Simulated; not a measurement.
# V_Cl in SrCl2 (Fm-3m), charge 0, part 2 of 2

How does the lattice of SrCl2 (Fm-3m) respond to V_Cl at charge 0, and which states lie at the filling edge? The model is a cell of 54 host atoms with 1 Cl taken out.

Plane-wave PAW DFT, PBEsol; relaxation and single points of a defect supercell.

So far: The starting structure; Relaxation, PBEsol.

## (3) Single point on the relaxed structure

Level of this step: plane-wave PAW DFT, PBEsol; single point of a neutral defect supercell on the structure relaxed with PBEsol.

The relaxed structure is kept and the sampling changed to a 2×2×2 shifted mesh. This run also reports how far each state near the gap is spread, and the spin density at the nuclei.

The sampling is now a 2×2×2 shifted mesh.

The input, q0_M1.point/input.yaml:

```yaml
crystal:
  checkpoint: "../q0_M1.relax.run"
  host: checkpoint
basis:
  ecutwfc: 420
  xc_grid: 2
hamiltonian:
  xc: pbesol
kpoints:
  mp_grid: { grid: [2, 2, 2], shift: [0.5, 0.5, 0.5] }
magnetization:
  spin_polarized: true
  initial_magnetization: 1
  spin_locking: { lock_magnetization: hard }
scf:
  occupations: { method: fermi_dirac, width: 0.01 }
  max_iter: 80
output:
  forces: true
  eigenvalues: true
  charged_corrections:
    epsilon: 3.02
    static_epsilon: 7.8
    defect_position: [0.625, 0.416667, 0.416667]
  eigenstates: { localisation: true }
  populations: true
  efg: {}
checkpoint:
  read: "../q0_M1.relax.run"
  write: "../q0_M1.point.run"
  compress: false
  write_wavefunctions: false
  write_every: 100000
```

Started as:

```
> dft run input.yaml --threads 4 --pin off --max-ram 7536MiB --backend cpu --events-out ev --progress --plain --runs-dir out
```

Numbers of over 12 decimals in the logs are rounded to 6 here.

Log:

```text
[...]
crystal.checkpoint: the structure is that of <dir>, a `relax` run, at its step 4: its result, under pbesol at a charge of 0 e; 53 atoms read, 0 with a starting moment; crystal.structure_sha256 for this input is
Sr: output.efg is read without spin–orbit coupling, which moves field gradients at and beside such atoms by some per cent and up to a factor of two; PAW files take it under magnetization.noncollinear and magnetization.spin_orbit
[...]
Crystal: 53 atoms, lattice volume = 1483.219 Å³
Basis set: ecut = 420 eV, 29085 PW (Γ), exchange–correlation on 144×200×200 points (8 copies of the dense FFT grid, shifted against one another)
Bands: 266, of which v1, the nominal top of the filled ones, is band 213 counted from 1 (212 counted from 0)
Symmetry: 1 space group operations
[...]
k-points: 4 of 8 (time reversal used)
[...]
Starting moments: Σ|m| = 1 μB on 53 of 53 sites; this step starts from the density that it was given
[...]
SCF iter   6: F=-100119.418382 eV  HF=-100119.418382 eV  |F-HF|=9.37e-9  |Δ(HF+E_count)|=   1.08e-7  Δρ=2.68e-7 (↑2.68e-7 ↓2.57e-7)  dr2=8.76e-9  dr2_m=3.06e-11  M=1.000 μB ∫|m|=1.018 μB  ethr=1.68e-11  ⟨swp⟩=4.0  Hψ=6053  notcnv=0
SCF 1 converged in 6 iterations: F = -100119.418382 eV  dr2 = 8.76e-9
[...]
SCF converged after 6 iterations
Stability checked in part: among states of this total moment the steps that led to this state did not find it unstable. No probe was made; neither looks for a lower state of another moment (fixed_total_moment; see scf.lower_state_search)
Magnetization: 1.0000 μB (213.0000 up, 212.0000 down)
Absolute magnetization: 1.0168 μB (∫|ρ↑−ρ↓|, with the PAW one-centre terms)
[...]
Per-site moments (μB) at R_I (Å): [(0.000276511, 1.229563), (0.00396293, 1.231605), (0.000756109, 1.231441), [... 50 left out ...]
Free energy (F): -100119.418382 eV
[...]
Internal energy: -100119.418382 eV  (E = F + TS)
E sigma→0 (E₀):  -100119.418382 eV
Fermi energy:    7.783842 (↑ 7.997302, ↓ 5.648668) eV
[...]
--- Forces (eV/Å), atoms counted from 1 ---
  atom   1  Sr    -0.00483181    -0.01193280    -0.00746949
  atom   2  Cl    -0.00611382     0.00087114    -0.00065753
  [... 2 atoms left out ...]
  atom   5  Cl     0.00163772     0.00443919     0.00012442
  [... 5 atoms left out ...]
  atom  11  Cl     0.00118109    -0.00875048    -0.00417039
  [... 1 atom left out ...]
  atom  13  Sr     0.02212449    -0.01346632    -0.02050077
  atom  14  Cl     0.01082062    -0.00359512     0.00200799
  [... 14 atoms left out ...]
  atom  29  Cl    -0.00980380    -0.00124588    -0.00710452
  [... 2 atoms left out ...]
  atom  32  Cl     0.00139475     0.00553604    -0.00569806
  [... 5 atoms left out ...]
  atom  38  Cl     0.00126894    -0.00003288     0.01228269
  [... 1 atom left out ...]
  atom  40  Sr     0.01421274     0.01762599     0.02359358
  [... 1 atom left out ...]
  atom  42  Sr    -0.02448527    -0.01981536     0.01303592
  [... 5 atoms left out ...]
  atom  48  Sr    -0.02910653     0.01965386    -0.01980655
  [... 5 atoms left out ...]
  max |Σ_I F_I| component: 3.64e-6 eV/Å
--- PAW observables at the nuclei: V_zz in 10²¹ V/m², potentials from the cell's mean, atoms counted from 1 ---
  [... 8 lines on atoms farther from the defect left out ...]
  atom   5  Cl V_zz =    +0.787849   η = 0.0789   by run symmetry: allowed
            electrostatic potential = -1774.804564 V   contact ρ = 24016.550714 e/Å³   contact ρ_s (e/Å³): all electrons +0.387338, valence +0.386249
  [... 10 lines on atoms farther from the defect left out ...]
  atom  11  Cl V_zz =    +0.798756   η = 0.0549   by run symmetry: allowed
[...]
atom  13  Sr V_zz =    +1.813090   η = 0.0245   by run symmetry: allowed
[...]
atom  14  Cl V_zz =    +0.788497   η = 0.0227   by run symmetry: allowed
[...]
atom  29  Cl V_zz =    +0.819679   η = 0.0467   by run symmetry: allowed
[...]
atom  32  Cl V_zz =    +0.781486   η = 0.0878   by run symmetry: allowed
[...]
atom  38  Cl V_zz =    +0.797469   η = 0.0623   by run symmetry: allowed
[...]
atom  40  Sr V_zz =    +1.806685   η = 0.0279   by run symmetry: allowed
[...]
atom  42  Sr V_zz =    +1.771840   η = 0.0139   by run symmetry: allowed
[...]
atom  48  Sr V_zz =    +1.813311   η = 0.0308   by run symmetry: allowed
[...]
--- Band table (eV; the first three rows and the last of 8) ---
[...]
[... further k-points left out ...]
--- Löwdin populations: 53 sites ---
  site symbol       q [e]    m [muB]
     0     Sr      8.3624     0.0012
     1     Cl      7.7166     0.0070
  [... 2 atoms left out ...]
     4     Cl      7.7161     0.0082
  [... 5 atoms left out ...]
    10     Cl      7.7161     0.0081
  [... 1 atom left out ...]
    12     Sr      8.4446     0.1123
    13     Cl      7.7159     0.0081
  [... 14 atoms left out ...]
    28     Cl      7.7160     0.0081
  [... 2 atoms left out ...]
    31     Cl      7.7161     0.0082
  [... 5 atoms left out ...]
    37     Cl      7.7160     0.0081
  [... 1 atom left out ...]
    39     Sr      8.4456     0.1135
  [... 1 atom left out ...]
    41     Sr      8.4460     0.1140
  [... 5 atoms left out ...]
    47     Sr      8.4439     0.1114
  [... 5 atoms left out ...]
  spilling = 0.009597 (of n_electrons = 425.000000)
```

It took 5.8 min on 4 threads of Arm Neoverse V1, shared host; peak memory 7.1 GiB; 23 min of CPU time.

The column dr2 measures how far the density is from self-consistency, as an energy; F and HF (Harris–Foulkes) agree once it is small.

Under PBEsol at a 2×2×2 shifted mesh the largest force component on this structure is 0.03 eV/Å.

From eigenstates.tsv, first k-point; energies on the run's zero. The participation number counts the atoms that a state is spread over, of 53; bands count from 0.

```tsv
spin	band	energy (eV)	occupation	participation	largest share on	share
down	206	2.873	1.00	35.4	Cl27	0.04
down	207	2.877	1.00	35.8	Cl30	0.04
down	208	2.920	1.00	31.1	Cl15	0.06
down	209	2.960	1.00	26.5	Cl36	0.04
down	210	3.048	1.00	34.5	Cl53	0.04
down	211	3.050	1.00	34.2	Cl23	0.04
down	212	8.196	0.00	17.4	Sr42	0.10
down	213	8.900	0.00	47.1	Sr40	0.03
down	214	8.919	0.00	46.7	Sr28	0.04
down	215	8.944	0.00	42.7	Sr1	0.06
down	216	8.959	0.00	41.2	Sr42	0.05
up	207	2.875	1.00	35.7	Cl30	0.04
up	208	2.917	1.00	31.1	Cl15	0.06
up	209	2.958	1.00	26.5	Cl36	0.04
up	210	3.045	1.00	34.3	Cl53	0.04
up	211	3.048	1.00	34.1	Cl23	0.04
up	212	7.328	1.00	10.1	Sr42	0.14
up	213	8.791	0.00	44.1	Sr42	0.04
up	214	8.847	0.00	38.2	Sr42	0.06
up	215	8.879	0.00	25.8	Sr40	0.10
up	216	8.902	0.00	41.3	Sr13	0.05
up	217	8.933	0.00	44.6	Sr28	0.04
```

Under PBEsol at the first k-point of a 2×2×2 shifted mesh, the highest filled state is spin up, spread over 10 of 53 atoms, and the lowest empty one, 0.87 eV above it, is spin down, spread over 17 of 53 atoms.

Löwdin populations of the atoms near the centre, and their excess over far atoms of the same element, which can also hold differences between inequivalent host sites (the log counts sites from 0):

```tsv
atom	distance from the centre (Å)	electrons	excess
Sr40	2.98	8.446	0.084
Sr13	2.99	8.445	0.083
Sr42	2.99	8.446	0.084
Sr48	2.99	8.444	0.082
Cl38	3.39	7.716	0.001
Cl11	3.39	7.716	0.001
Cl29	3.40	7.716	0.001
Cl14	3.40	7.716	0.000
```

The atoms' spheres hold 0.19 of the 1 μB, none over 0.03 μB.

Isotropic hyperfine couplings from the contact spin densities (Fermi contact term with core polarisation, no dipolar part), the largest:

```tsv
atom	isotope	distance from the centre (Å)	contact spin density (e/Å³)	A (MHz)
Sr42	87Sr	2.99	1.19	-34.4
Sr40	87Sr	2.98	1.19	-34.4
Sr13	87Sr	2.99	1.17	-33.7
Sr48	87Sr	2.99	1.15	-33.1
Cl14	35Cl	3.40	0.389	25.3
Cl32	35Cl	3.40	0.388	25.2
Cl11	35Cl	3.39	0.388	25.2
Cl5	35Cl	3.41	0.387	25.2
Cl29	35Cl	3.40	0.387	25.2
Cl38	35Cl	3.39	0.387	25.1
```

From the caveats of place-levels on the PBEsol run of this state at a 2×2×2 shifted mesh, each cut to its opening words:

- charge 0 (1 μB): its displacements don't fall off away from the defect: farther atoms stand 0.011 Å off the host's places

## (4) Outcome

| Property | Result |
| --- | --- |
| charge | 0 |
| total moment | 1.00 μB, locked in the input |
| energy gained in the first finished relaxation of this state as set up | 0.27 eV, from the randomly displaced start |
| largest displacement from the ideal sites | 0.06 Å |
| atoms nearest to the centre | Sr 2.98, Sr 2.99, Sr 2.99, Sr 2.99, Cl 3.39, Cl 3.39, Cl 3.40, Cl 3.40, Cl 3.40, Cl 3.41 Å |
| highest filled state at the first k-point | spin up, spread over 10 of 53 atoms |
| lowest empty state at the first k-point | 0.87 eV above it, spin down, spread over 17 of 53 atoms |
| largest contact hyperfine coupling | -34 MHz (87Sr, Sr42) |

At charge 0 the cell relaxes by 0.27 eV from its start (a figure that depends in part on that start) in its first finished relaxation; after the last one (PBEsol) atoms stand up to 0.06 Å from the ideal sites; at the first k-point the highest filled state is spread over 10 of 53 atoms and the lowest empty one lies 0.87 eV above it. place-levels (PBEsol) holds charge 0 at 1 μB, and puts (+1/0) at 4.42 eV and (0/−1) at 4.94 eV above the valence top, with a gap of 5.25 eV. The energy fell by 0.272 eV from the randomly displaced start; against the sites as typed, Cl38 ends farthest off, by 0.06 Å, once the mean shift is taken out. Limits: PBEsol makes the gap too small and tends to spread out bound carriers.

[Logs are printed without paths, hosts, clocks, repeated set-up lines and the standing remarks that a program may print on its own settings, such as how far it seeks lower states.]

[Hosts, paths, dates, database ids (printed as entryN), source tags and the programs' standing remarks are cut or masked in the printed files.]

[A defect's name tells the site on which it was built; relaxed atoms can leave that site.]

[For some hosts the program warned that the k-mesh of the response run may be too coarse for force constants and the static dielectric constant; such warnings are not shown here.]
